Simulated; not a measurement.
# V_Mg (−2) in a 72-atom cell of MgF2 (P4_2/mnm), part 2 of 2

Wanted: the geometry of V_Mg at charge −2 in MgF2 (P4_2/mnm), and the states that it brings. We take a cell of 72 host atoms with 1 Mg taken out.

Plane-wave PAW DFT, PBEsol; relaxation and single points of a defect supercell at fixed charge in a uniform background.

So far: Starting point; Relaxing the atoms, PBEsol.

## Step 3: Single point on the relaxed structure

Level of this step: plane-wave PAW DFT, PBEsol; single point of a charged defect supercell on the structure relaxed with PBEsol; PAW set soft_1.

The relaxed structure is kept and the sampling changed to a 2×2×2 shifted mesh. This run also reports how far each state near the gap is spread.

The sampling is now a 2×2×2 shifted mesh.

The input, qm2.point/input.yaml:

```yaml
crystal:
  checkpoint: "../qm2.relax.run"
  host: checkpoint
total_charge: -2
basis:
  ecutwfc: 420
  xc_grid: 2
hamiltonian:
  xc: pbesol
  pseudopotentials: { kind: paw, paw: { folder: soft_1 }, xc_functional: pbe }
kpoints:
  mp_grid: { grid: [2, 2, 2], shift: [0.5, 0.5, 0.5] }
scf:
  occupations: { method: fermi_dirac, width: 0.01 }
  max_iter: 80
output:
  forces: true
  eigenvalues: true
  charged_corrections:
    epsilon: [2.03, 2.03, 2.06]
    static_epsilon: [5.73, 5.73, 4.84]
    defect_position: [0.5, 0.5, 0.666667]
  eigenstates: { localisation: true }
  populations: true
checkpoint:
  read: "../qm2.relax.run"
  write: "../qm2.point.run"
  compress: false
  write_wavefunctions: false
  write_every: 100000
```

Launch:

```bash
dft run input.yaml --threads 4 --pin off --max-ram 15073MiB --backend cpu --events-out ev --progress --plain --runs-dir out
```

Numbers of over 12 decimals in the logs are rounded to 6 here.

The program printed:

```text
[...]
crystal.checkpoint: the structure is that of <dir>, a `relax` run, at its step 7: its result, under pbesol at a charge of -2 e; 71 atoms read, 0 with a starting moment; crystal.structure_sha256 for this input is
[...]
Crystal: 71 atoms, lattice volume = 722.191 Å³
Basis set: ecut = 420 eV, 14081 PW (Γ), exchange–correlation on 128×128×120 points (8 copies of the dense FFT grid, shifted against one another)
Bands: 355, of which v1, the nominal top of the filled ones, is band 284 counted from 1 (283 counted from 0)
Symmetry: 1 space group operations
[...]
k-points: 4 of 8 (time reversal used)
[...]
SCF iter   3: F=-82496.875192 eV  HF=-82496.875192 eV  |F-HF|=7.49e-9  |Δ(HF+E_count)|=   1.57e-7  Δρ=2.19e-6  dr2=1.52e-8  ethr=1.76e-11  ⟨swp⟩=9.2  Hψ=6367  notcnv=0
SCF 1 converged in 3 iterations: F = -82496.875192 eV  dr2 = 1.52e-8
[...]
SCF converged after 3 iterations
Free energy (F): -82496.875192 eV
[...]
Internal energy: -82496.875192 eV  (E = F + TS)
E sigma→0 (E₀):  -82496.875192 eV
Fermi energy:    7.339719 eV
[...]
--- Forces (eV/Å), atoms counted from 1 ---
  atom   1  Mg     0.00234691    -0.00131579    -0.00011622
  atom   2  Mg    -0.00012013     0.00002642    -0.00366300
  [... 12 atoms left out ...]
  atom  15  F      0.00249497    -0.00887899    -0.00016129
  [... 12 atoms left out ...]
  atom  28  F     -0.00167339    -0.01375516     0.00037141
  [... 4 atoms left out ...]
  atom  33  F     -0.00412066    -0.00464598    -0.00011098
  atom  34  F     -0.00182995    -0.01389788     0.00043134
  [... 13 atoms left out ...]
  atom  48  F      0.00081430     0.01394441     0.00018545
  [... 4 atoms left out ...]
  atom  53  F      0.00443074     0.00406138     0.00003407
  atom  54  F      0.00188698     0.01400539     0.00064719
  [... 1 atom left out ...]
  atom  56  Mg    -0.00007133     0.00047348     0.00843788
  [... 5 atoms left out ...]
  atom  62  Mg     0.00004998     0.00019328    -0.00883709
  [... 7 atoms left out ...]
  atom  70  F     -0.00272887     0.00897381     0.00037521
  [... 1 atom left out ...]
  max |Σ_I F_I| component: 2.46e-6 eV/Å
[...]
F Makov-Payne    = n/a  (the rows are of the electrons' constant alone; dft place-levels tells what screens the charge)
[...]
--- Band table (eV) ---
[...]
[... further k-points left out ...]
--- Löwdin populations: 71 sites ---
  site symbol       q [e]
     0     Mg      8.3490
     1     Mg      8.3494
  [... 12 atoms left out ...]
    14      F      7.7808
  [... 12 atoms left out ...]
    27      F      7.7913
  [... 4 atoms left out ...]
    32      F      7.7805
    33      F      7.7913
  [... 13 atoms left out ...]
    47      F      7.7913
  [... 4 atoms left out ...]
    52      F      7.7805
    53      F      7.7913
  [... 1 atom left out ...]
    55     Mg      8.3470
  [... 5 atoms left out ...]
    61     Mg      8.3470
  [... 7 atoms left out ...]
    69      F      7.7808
  [... 1 atom left out ...]
  spilling = 0.004318 (of n_electrons = 568.000000)
```

The job ended after 65 s (4 threads of Arm Neoverse V2, shared host; peak memory 4.4 GiB).

Under PBEsol at a 2×2×2 shifted mesh the largest force component on this structure is 0.01 eV/Å.

States next to the filling edge at the first k-point, on the run's own zero (eigenstates.tsv). The participation number counts the atoms that a state is spread over, of 71; bands count from 0.

```tsv
spin	band	energy (eV)	occupation	participation	largest share on	share
both	278	3.425	2.00	6.1	F28	0.21
both	279	3.560	2.00	7.9	F54	0.17
both	280	3.565	2.00	7.5	F70	0.18
both	281	3.601	2.00	5.9	F34	0.22
both	282	3.716	2.00	6.0	F70	0.26
both	283	3.733	2.00	5.3	F15	0.28
both	284	10.947	0.00	66.2	F24	0.02
both	285	12.183	0.00	55.7	F29	0.03
both	286	12.285	0.00	53.9	F5	0.03
both	287	12.350	0.00	54.3	F11	0.04
both	288	13.305	0.00	54.2	F33	0.03
```

Under PBEsol at the first k-point of a 2×2×2 shifted mesh, the highest filled state is spread over 5 of 71 atoms, and the lowest empty one, 7.21 eV above it, is spread over 66 of 71 atoms.

Valence electrons by atom (Löwdin), nearest atoms first, with the excess over far atoms of the same element, which can also hold differences between inequivalent host sites (the log counts sites from 0):

```tsv
atom	distance from the centre (Å)	electrons	excess
F70	1.91	7.781	0.000
F15	1.92	7.781	0.000
F28	2.12	7.791	0.010
F34	2.12	7.791	0.010
F54	2.12	7.791	0.010
F48	2.12	7.791	0.010
Mg62	2.89	8.347	-0.002
Mg56	2.89	8.347	-0.002
```

## Step 4: Outcome

```yaml
charge: −2
total_moment: none, the run has no spin polarisation
energy_gained_in_the_first_finished_relaxation_of_this_state_as_set_up: 2.40 eV, from the randomly displaced start
largest_displacement_from_the_ideal_sites: 0.29 Å
atoms_nearest_to_the_centre: F 1.91, F 1.92, F 2.12, F 2.12, F 2.12, F 2.12 Å
highest_filled_state_at_the_first_k_point: spread over 5 of 71 atoms
lowest_empty_state_at_the_first_k_point: 7.21 eV above it, spread over 66 of 71 atoms
```

At charge −2 the cell relaxes by 2.40 eV from its start (a figure that depends in part on that start) in its first finished relaxation; after the last one (PBEsol) atoms stand up to 0.29 Å from the ideal sites; at the first k-point the highest filled state is spread over 5 of 71 atoms and the lowest empty one lies 7.21 eV above it. The energy fell by 2.404 eV from the randomly displaced start; against the sites as typed, F48 ends farthest off, by 0.29 Å, once the mean shift is taken out. Atoms in the farther half of the cell moved by 0.12 Å (median): the host may distort by itself, the coarse k-points may move its atoms, or the cell is too small for the defect's strain, so these moves and energies may not be those of an isolated defect. Limits: the images are only 8.9 Å apart; PBEsol makes the gap too small and tends to spread out bound carriers.

[Logs are printed without paths, hosts, clocks, repeated set-up lines and the standing remarks that a program may print on its own settings, such as how far it seeks lower states.]

[Hosts, paths, dates, database ids (printed as entryN), source tags and the programs' standing remarks are cut or masked in the printed files.]

[A defect's name tells the site on which it was built; relaxed atoms can leave that site.]

[For some hosts the program warned that the k-mesh of the response run may be too coarse for force constants and the static dielectric constant; such warnings are not shown here.]
